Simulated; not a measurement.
# CdTe (F-43m): band gap by G0W0 on HSE06

Aim: the quasiparticle gap of CdTe (F-43m), starting from HSE06.

Main program and level: unnamed code; HSE06, then G0W0 on it, plane waves, PAW.

**The experiments to reproduce.**

- Gap 1.32 ± 0.02 eV: direct optical gap from Tauc analysis, 2.5 h deposition; UV-vis diffuse reflectance; film (electrodeposited 2.5 h on FTO, nearly stoichiometric) (“Electrodeposition of CdTe Thin Films for Solar Energy Water Splitting”, 2020, pmc:7177234).

- Gap 1.592 eV: near-band-edge L1 bound-exciton energy extrapolated to 0 K (Varshni), slightly below the true gap; temperature-dependent photoluminescence; 0 K; bulk crystal (vertical Bridgman single crystal) (“Photoluminescence characteristics of Cd1-xMnxTe single crystals grown by the vertical Bridgman method”, 2012, pmc:3275455).

- Gap 1.48 ± 0.02 eV: direct optical gap from Tauc analysis, 1.5 h deposition; UV-vis diffuse reflectance; film (electrodeposited 1.5 h on FTO, Te-rich) (“Electrodeposition of CdTe Thin Films for Solar Energy Water Splitting”, 2020, pmc:7177234).

This is a report of a sequence of runs, with most program output left out.

In doubt: masses and optical values from hybrid runs of this build are listed as unsure (step 3), which bears on the screening that GW takes from such a start.

### Step 1. The structure

It takes space group F-43m (No. 216, cubic). Conventional cell: a = 6.480 Å, b = 6.480 Å, c = 6.480 Å, α = 90.00°, β = 90.00°, γ = 90.00°. Nearest to Cd lie 4 Te at 2.81 Å. Te has 4 Cd at 2.81 Å nearest. Farther neighbours and most contacts between anions are not listed.

The cell and positions come from the Crystallography Open Database and are kept as given unless a step says otherwise. Spin-orbit coupling is left out unless a step names it.

### Step 2. The starting point: HSE06

The screened hybrid is the usual rung above semilocal functionals: a quarter of exact exchange, cut off beyond a few ångström.

This step: DFT, HSE06, plane waves, PAW; PAW set soft_1.

Input file input.yaml:

```yaml
crystal:
  lattice:
    - [0.0, 3.24, 3.24]
    - [3.24, 0.0, 3.24]
    - [3.24, 3.24, 0.0]
  atoms:
    - { symbol: Cd, position: [0.0, 0.0, 0.0] }
    - { symbol: Te, position: [0.25, 0.25, 0.25] }
kpoints:
  mp_grid: { grid: [4, 4, 4] }
  band_path:
    path:
      - [0.0, 0.0, 0.0]
      - [-0.5, -0.5, 0.0]
      - [-0.375, -0.375, 0.25]
      - [-0.375, 0.0, 0.375]
      - [0.0, 0.0, 0.5]
      - [-0.5, -0.25, 0.25]
    npoints: 1
hamiltonian:
  xc: hse06
  pseudopotentials: { kind: paw, paw: { folder: soft_1 } }
scf:
  occupations: { method: fixed }
  n_extra_bands: 4
output:
  eigenvalues: true
```

Run with:

```
> dft run input.yaml --threads 3 --pin off --max-ram 92160MiB --backend cuda --events-out ev --progress --plain --runs-dir out --devices 1 --max-vram 13GiB
```

It took 8.7 s on 1 × NVIDIA H100 80GB HBM3 (shared by 6 runs) with 3 threads of AMD EPYC 7R13 (Zen 3), shared host; peak memory 1.1 GiB; 12 s of CPU time.

This step gave:

```
gap                     : 1.650 eV
valence top at          : Γ
conduction bottom at    : Γ
least direct gap        : 1.650 eV
exact-exchange fraction : 0.25
```

The gap is direct, at Γ.

### Step 3. G0W0 on the 6×6×6 mesh

Now the one-shot GW correction: screening in the RPA, then the self-energy of the levels asked for. This step takes hard PAW files.

This step: G0W0 on HSE06, plane waves, PAW.

Input file input.yaml:

```yaml
crystal:
  lattice:
    - [0.0, 3.24, 3.24]
    - [3.24, 0.0, 3.24]
    - [3.24, 3.24, 0.0]
  atoms:
    - { symbol: Cd, position: [0.0, 0.0, 0.0] }
    - { symbol: Te, position: [0.25, 0.25, 0.25] }
kpoints:
  mp_grid: { grid: [6, 6, 6] }
hamiltonian:
  xc: hse06
  pseudopotentials: { kind: paw, source: dft }
scf:
  occupations: { method: fixed }
gw:
  n_empty_bands: 610
  ecut_chi: 250
  qp_bands: [v2, c2]
  qp_kpoints: band_edges
  screening: { model: contour_deformation }
```

Run time: 2.1 min. Hardware: 1 × NVIDIA H100 80GB HBM3 (shared by 6 runs) with 3 threads; peak memory 3.4 GiB.

This step gave:

```
bands summed                                 : 628
RPA ε∞ on this mesh (eigenvalues)            : 6.649, 6.649, 6.649
plane waves in the screening matrix          : 609
q-points in the mesh                         : 216
G0W0 gap on the mesh                         : 1.952 eV
k of the valence top                         : 0, 0, 0
k of the conduction bottom                   : 0, 0, 0
starting gap on the mesh                     : 1.632 eV
Z at the valence top                         : 0.7899
Z at the conduction bottom                   : 0.8130
least direct G0W0 gap on the computed points : 1.952 eV
```

The gap on the mesh goes from 1.63 eV to 1.95 eV, a correction of +0.32 eV. Between the two edge states, bare exchange in place of the xc potential would open the gap by 4.99 eV, and correlation takes back 4.67 eV.

Limits: finite bands, cutoff and mesh; no spin-orbit coupling. v1 is the top filled band, c1 the lowest empty one. Levels before and after the correction, in eV, zero at the valence-band top of each column:

```tsv
	conduction bottom	valence top
HSE06	1.63	0.00
G0W0	1.95	0.00
```

```tsv
	level	occupation	energy (eV)
HSE06	Γ v2-v1	2	0.000
HSE06	Γ c1	0	1.632
HSE06	Γ c2	0	5.466
G0W0	Γ v2-v1	2	0.000
G0W0	Γ c1	0	1.952
G0W0	Γ c2	0	5.872
```

How the two edges are built up, in eV (the quasiparticle level is the starting level plus Σx plus Σc less Vxc):

```tsv
run	edge	start	Σx	Σc	Vxc	Z	QP
G0W0	valence top	7.29	-17.59	0.94	-16.14	0.79	6.78
G0W0	conduction bottom	8.92	-9.09	-3.73	-12.64	0.81	8.73
```

For a hybrid start, Vxc holds its share of exact exchange.

### Step 4. What came out

```
HSE06 gap            : 1.65 eV, direct
G0W0 gap on the mesh : 1.95 eV, from k = Γ to k = Γ
GW settings          : 6×6×6 mesh, 610 empty bands, screening to 250 eV, hard PAW files
known limits         : not at the basis limit; no spin-orbit coupling
```

In words: G0W0 changes the gap by +0.32 eV, from 1.63 eV to 1.95 eV on the mesh: the valence edge shifts by −0.51 eV and the conduction edge by −0.19 eV on the run's own scale. Z is 0.79 and 0.81 at the edges, as usual for well-defined quasiparticles. The GW step took 2.1 min, about 15 times the 8.7 s of the HSE06 step. Bands and cutoff are finite, so the gap is not at the basis limit. The miss can reach some tenths of an eV and take either sign; the mesh is an error of its own. Against experiment, by G0W0@HSE06: the direct gap of 1.95 eV lies +0.63 eV from the measured 1.32 ± 0.02 eV (direct, 2020); the direct gap of 1.95 eV lies +0.36 eV from the measured 1.592 eV (exciton, 0 K, 2012); the direct gap of 1.95 eV lies +0.47 eV from the measured 1.48 ± 0.02 eV (direct, 2020). An exciton line or allowed optical edge lies below the quasiparticle gap by the binding energy; a forbidden edge can push the onset above it. The calculation has static nuclei and no excitons; a measured gap holds zero-point and thermal motion, which mostly lowers it. With atoms this heavy the missing spin-orbit coupling can matter too.

[Paths, hosts, dates, memory and timing lines, banners, echoed tables and standing remarks are left out of the program output.]

[Logs are printed without paths, hosts, clocks, repeated set-up lines and the standing remarks that a program may print on its own settings, such as how far it seeks lower states.]

[Runs of the session that timed out or met a known fault of the program may be left out.]

[Cells called generated may have been cut or substituted from an entry of the Crystallography Open Database or the Materials Project.]

[Hosts, paths, dates, database ids (printed as entryN), source tags and the programs' standing remarks are cut or masked in the printed files.]
